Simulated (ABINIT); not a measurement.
An input for ABINIT 10.8.3 (In2S3 (R-3c)):

```
acell 3*1.0 Angstrom
rprim 
  3.280500000020 1.893997558088 5.856666666700
  -3.280500000020 1.893997558088 5.856666666700
  0.000000000000 -3.787995116177 5.856666666700
ntypat 2
znucl 49 16
natom 10
typat 1 1 1 1 2 2 2 2 2 2
xred 
  0.355000000000 0.355000000000 0.355000000000
  0.145000000000 0.145000000000 0.145000000000
  0.645000000000 0.645000000000 0.645000000000
  0.855000000000 0.855000000000 0.855000000000
  0.560000000000 0.940000000000 0.250000000000
  0.250000000000 0.560000000000 0.940000000000
  0.940000000000 0.250000000000 0.560000000000
  0.440000000000 0.060000000000 0.750000000000
  0.750000000000 0.440000000000 0.060000000000
  0.060000000000 0.750000000000 0.440000000000
pp_dirpath "pseudos"
pseudos "In.upf, S.upf"
ecut 31
ngkpt 2 2 2
nshiftk 1
shiftk 0 0 0
kptopt 1
chksymbreak 0
istwfk *1
occopt 1
irdwfk 1
optdriver 4
nband 151
gwcalctyp 0
ecutsigx 31
symsigma 1
nkptgw 2
kptgw 
  0.5000000000 0.0000000000 0.0000000000
  0.0000000000 0.0000000000 0.0000000000
bdgw 
  43 46
  43 46
ecuteps 5.6
irdscr 1
ppmodel 1
gwcomp 1
gwencomp 2
indata_prefix "in"
outdata_prefix "out"
tmpdata_prefix "tmp"
```

```sh
OMP_NUM_THREADS=1 mpirun -n 8 abinit run.abi > log
```

**Question.** Estimate wall time and host memory on 8 MPI ranks of AMD EPYC 9R45, shared host.

It took 27 s; on shared hardware allow 14 s to 55 s. Peak host memory was 4.5 GiB.

[Paths, hosts, dates, memory and timing lines, banners, echoed tables and standing remarks are left out of the program output.]

[Logs are printed without paths, hosts, clocks, repeated set-up lines and the standing remarks that a program may print on its own settings, such as how far it seeks lower states.]

[Runs of the session that timed out or met a known fault of the program may be left out.]

[Hosts, paths, dates, database ids (printed as entryN), source tags and the programs' standing remarks are cut or masked in the printed files.]

[G0W0 gaps are taken among the corrected bands and points alone; a level outside them can change the order at an edge.]

[Where the unnamed code stands beside ABINIT at settings called matched, ABINIT's density can come from a denser mesh and the files from another edition; pairs whose starting gaps differed by over 0.03 eV were left out, so agreement reads better than it is.]
